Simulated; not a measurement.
## CdIn2S4 (Cadmoindite): how G0W0 depends on its starting point

One-shot GW is not self-consistent; how far does the start matter for CdIn2S4 (Cadmoindite)?

Method: G0W0 on several functionals, plane waves, PAW.

Most raw output is cut from this account.

In doubt: masses and optical values from hybrid runs of this build are listed as unsure (steps 3, 4), which bears on the screening that GW takes from such a start.

### Step 1. Starting point

It takes space group Fd-3m (No. 227, cubic). Conventional cell: a = 10.797 Å, b = 10.797 Å, c = 10.797 Å, α = 90.00°, β = 90.00°, γ = 90.00°. Cd has 4 S at 2.54 Å nearest. Nearest to In lie 6 S at 2.59 Å. S has 1 Cd at 2.54 Å and 3 In at 2.59 Å nearest. Farther neighbours and most contacts between anions are not listed.

Coordinates:

```cif
data_structure
_symmetry_space_group_name_H-M 'P 1'
_symmetry_Int_Tables_number 1
_cell_length_a 7.6346
_cell_length_b 7.6346
_cell_length_c 7.6346
_cell_angle_alpha 60.000
_cell_angle_beta 60.000
_cell_angle_gamma 60.000
_cell_volume 314.67
loop_
_atom_site_label
_atom_site_type_symbol
_atom_site_fract_x
_atom_site_fract_y
_atom_site_fract_z
_atom_site_occupancy
Cd1 Cd 0.00000 0.00000 0.00000 1
Cd2 Cd 0.25000 0.25000 0.25000 1
In3 In 0.62500 0.62500 0.62500 1
In4 In 0.12500 0.62500 0.62500 1
In5 In 0.62500 0.62500 0.12500 1
In6 In 0.62500 0.12500 0.62500 1
S7 S 0.38600 0.38600 0.38600 1
S8 S 0.40800 0.86400 0.86400 1
S9 S 0.38600 0.38600 0.84200 1
S10 S 0.86400 0.40800 0.86400 1
S11 S 0.84200 0.38600 0.38600 1
S12 S 0.86400 0.86400 0.86400 1
S13 S 0.38600 0.84200 0.38600 1
S14 S 0.86400 0.86400 0.40800 1
```

The cell and positions come from the Crystallography Open Database and are kept as given unless a step says otherwise. The default PAW set here is soft_2. Its files were made with PBE.

### Step 2. G0W0 on LDA

Now the one-shot GW correction: screening in the RPA, then the self-energy of the levels asked for.

This step: G0W0 on LDA, plane waves, PAW.

The input, input.yaml:

```yaml
crystal:
  lattice:
    - [0.0, 5.3985, 5.3985]
    - [5.3985, 0.0, 5.3985]
    - [5.3985, 5.3985, 0.0]
  atoms:
    - { symbol: Cd, position: [0.0, 0.0, 0.0] }
    - { symbol: Cd, position: [0.25, 0.25, 0.25] }
    - { symbol: In, position: [0.625, 0.625, 0.625] }
    - { symbol: In, position: [0.125, 0.625, 0.625] }
    - { symbol: In, position: [0.625, 0.625, 0.125] }
    - { symbol: In, position: [0.625, 0.125, 0.625] }
    - { symbol: S, position: [0.386, 0.386, 0.386] }
    - { symbol: S, position: [0.408, 0.864, 0.864] }
    - { symbol: S, position: [0.386, 0.386, 0.842] }
    - { symbol: S, position: [0.864, 0.408, 0.864] }
    - { symbol: S, position: [0.842, 0.386, 0.386] }
    - { symbol: S, position: [0.864, 0.864, 0.864] }
    - { symbol: S, position: [0.386, 0.842, 0.386] }
    - { symbol: S, position: [0.864, 0.864, 0.408] }
kpoints:
  mp_grid: { grid: [2, 2, 2] }
hamiltonian:
  xc: lda
scf:
  occupations: { method: fixed }
gw:
  n_empty_bands: 1059
  ecut_chi: 130.0
  qp_bands: [v4, c4]
  qp_kpoints: band_edges
  screening: { model: contour_deformation }
```

Run with:

```console
dft run input.yaml --threads 3 --pin off --max-ram 92160MiB --backend cuda --events-out ev --progress --plain --runs-dir out --devices 1 --max-vram 13GiB
```

The job ended after 35 s (1 × NVIDIA H100 80GB HBM3 (shared by 6 runs) with 3 threads of AMD EPYC 7R13 (Zen 3), shared host; peak memory 2.3 GiB; 41 s of CPU time).

Numbers from this step:

```
bands summed                                 : 1129
RPA ε∞ on this mesh (eigenvalues)            : 12.37, 12.37, 12.37
plane waves in the screening matrix          : 1067
q-points in the mesh                         : 8
G0W0 gap on the mesh                         : 2.127 eV
k of the valence top                         : 0, 0, -0.5
k of the conduction bottom                   : 0, 0, 0
starting gap on the mesh                     : 1.173 eV
Z at the valence top                         : 0.7338
Z at the conduction bottom                   : 0.7750
least direct G0W0 gap on the computed points : 2.187 eV
```

The gap on the mesh goes from 1.17 eV to 2.13 eV, a correction of +0.95 eV. Between the two edge states, bare exchange in place of the xc potential would open the gap by 7.26 eV, and correlation takes back 6.31 eV.

### Step 3. G0W0 on HSE06

The same correction from a different start measures what one shot leaves open.

This step: G0W0 on HSE06, plane waves, PAW.

input.yaml: that of step 2 with these lines changed.

```diff
@@ -23,3 +23,3 @@
 hamiltonian:
-  xc: lda
+  xc: hse06
 scf:
```

Elapsed: 87 s, on 1 × NVIDIA H100 80GB HBM3 (shared by 6 runs) with 3 threads; peak memory 2.5 GiB; 2 min of CPU time.

Numbers from this step:

```
bands summed                                 : 1129
RPA ε∞ on this mesh (eigenvalues)            : 6.359, 6.359, 6.359
plane waves in the screening matrix          : 1067
q-points in the mesh                         : 8
G0W0 gap on the mesh                         : 2.824 eV
k of the valence top                         : 0, 0, -0.5
k of the conduction bottom                   : 0, 0, 0
starting gap on the mesh                     : 2.547 eV
Z at the valence top                         : 0.7786
Z at the conduction bottom                   : 0.8145
least direct G0W0 gap on the computed points : 2.888 eV
```

Against the run with 2×2×2 mesh, 1059 empty bands, screening to 130 eV on LDA, the gap moves by +0.70 eV, while the start moved by +1.37 eV.

### Step 4. G0W0 on PBE0

This step: G0W0 on PBE0, plane waves, PAW.

input.yaml: that of step 3 with these lines changed.

```diff
@@ -23,3 +23,3 @@
 hamiltonian:
-  xc: hse06
+  xc: pbe0
 scf:
```

Elapsed: 91 s, on 1 × NVIDIA H100 80GB HBM3 (shared by 6 runs) with 3 threads; peak memory 2.4 GiB.

Numbers from this step:

```yaml
bands_summed: 1129
rpa_eps_infinity_on_this_mesh_eigenvalues: 5.640, 5.640, 5.640
plane_waves_in_the_screening_matrix: 1067
g0w0_gap_on_the_mesh: 3.023 eV
k_of_the_valence_top: 0, 0, -0.5
k_of_the_conduction_bottom: 0, 0, 0
starting_gap_on_the_mesh: 3.237 eV
least_direct_g0w0_gap_on_the_computed_points: 3.089 eV
```

Against the run with 2×2×2 mesh, 1059 empty bands, screening to 130 eV on HSE06, the gap moves by +0.20 eV, while the start moved by +0.69 eV.

### Step 5. Side by side

All on the 2×2×2 mesh with 1059 empty bands and screening to 130 eV. Times are wall times on 1 × NVIDIA H100 80GB HBM3 (shared by 6 runs) with 3 threads of AMD EPYC 7R13 (Zen 3), shared host, good to a factor of about two.

```csv
start,starting gap (eV),shift (eV),G0W0 gap (eV),RPA ε∞ (harmonic mean),"Z (valence, conduction)",time
LDA,1.17,+0.95,2.13,12.37,"0.73, 0.78",35 s
HSE06,2.55,+0.28,2.82,6.36,"0.78, 0.81",87 s
PBE0,3.24,−0.21,3.02,5.64,"0.79, 0.83",91 s
```

How the two edges are built up, in eV (the quasiparticle level is the starting level plus Σx plus Σc less Vxc):

```csv
run,edge,start,Σx,Σc,Vxc,Z,QP
LDA,valence top,6.77,-19.30,2.18,-16.69,0.73,6.33
LDA,conduction bottom,7.94,-10.71,-4.13,-15.36,0.78,8.46
HSE06,valence top,6.37,-19.30,2.01,-17.06,0.78,6.14
HSE06,conduction bottom,8.91,-10.02,-3.98,-14.05,0.81,8.96
PBE0,valence top,5.99,-19.31,1.91,-17.44,0.79,6.03
PBE0,conduction bottom,9.23,-10.01,-3.90,-13.73,0.83,9.05
```

For a hybrid start, Vxc holds its share of exact exchange.

### Step 6. Results

```
G0W0@LDA     : 2.13 eV (start 1.17 eV)
G0W0@HSE06   : 2.82 eV (start 2.55 eV)
G0W0@PBE0    : 3.02 eV (start 3.24 eV)
known limits : not at the basis limit; no spin-orbit coupling; coarse k mesh
```

What this shows: The starting gaps span 2.06 eV and the G0W0 gaps 0.90 eV. Between LDA and PBE0, 0.90 eV of the 2.06 eV survives, 43 %. PBE0 screens less than LDA (ε∞ 5.64 against 12.37). Of the 0.90 eV by which its G0W0 gap is higher, the correlation part gives +0.51 eV, and exchange with the one-particle terms, which follow the orbitals, +0.39 eV. On PBE0 the correction is negative: that start lies above its own G0W0 value. The smallest correction, −0.21 eV, is on PBE0, the start nearest to reproducing itself, though another is as near within the errors. Bands and cutoff are finite, so the gap is not at the basis limit. The miss can reach some tenths of an eV and take either sign; the mesh is an error of its own. The 2×2×2 mesh is coarse for this cell (its supercell is 15 Å along the shortest edge). The RPA ε∞ on it, from the LDA start, is 12.37; such meshes misread the long-range screening, most where the gap is narrow. The program warns that the mesh is coarse for exact exchange, which bears on the hybrid start's gap. The many-body steps are scalar-relativistic: spin-orbit coupling is not in them.

[Paths, hosts, dates, memory and timing lines, banners, echoed tables and standing remarks are left out of the program output.]

[Logs are printed without paths, hosts, clocks, repeated set-up lines and the standing remarks that a program may print on its own settings, such as how far it seeks lower states.]

[Runs of the session that timed out or met a known fault of the program may be left out.]

[Cells called generated may have been cut or substituted from an entry of the Crystallography Open Database or the Materials Project.]

[Hosts, paths, dates, database ids (printed as entryN), source tags and the programs' standing remarks are cut or masked in the printed files.]
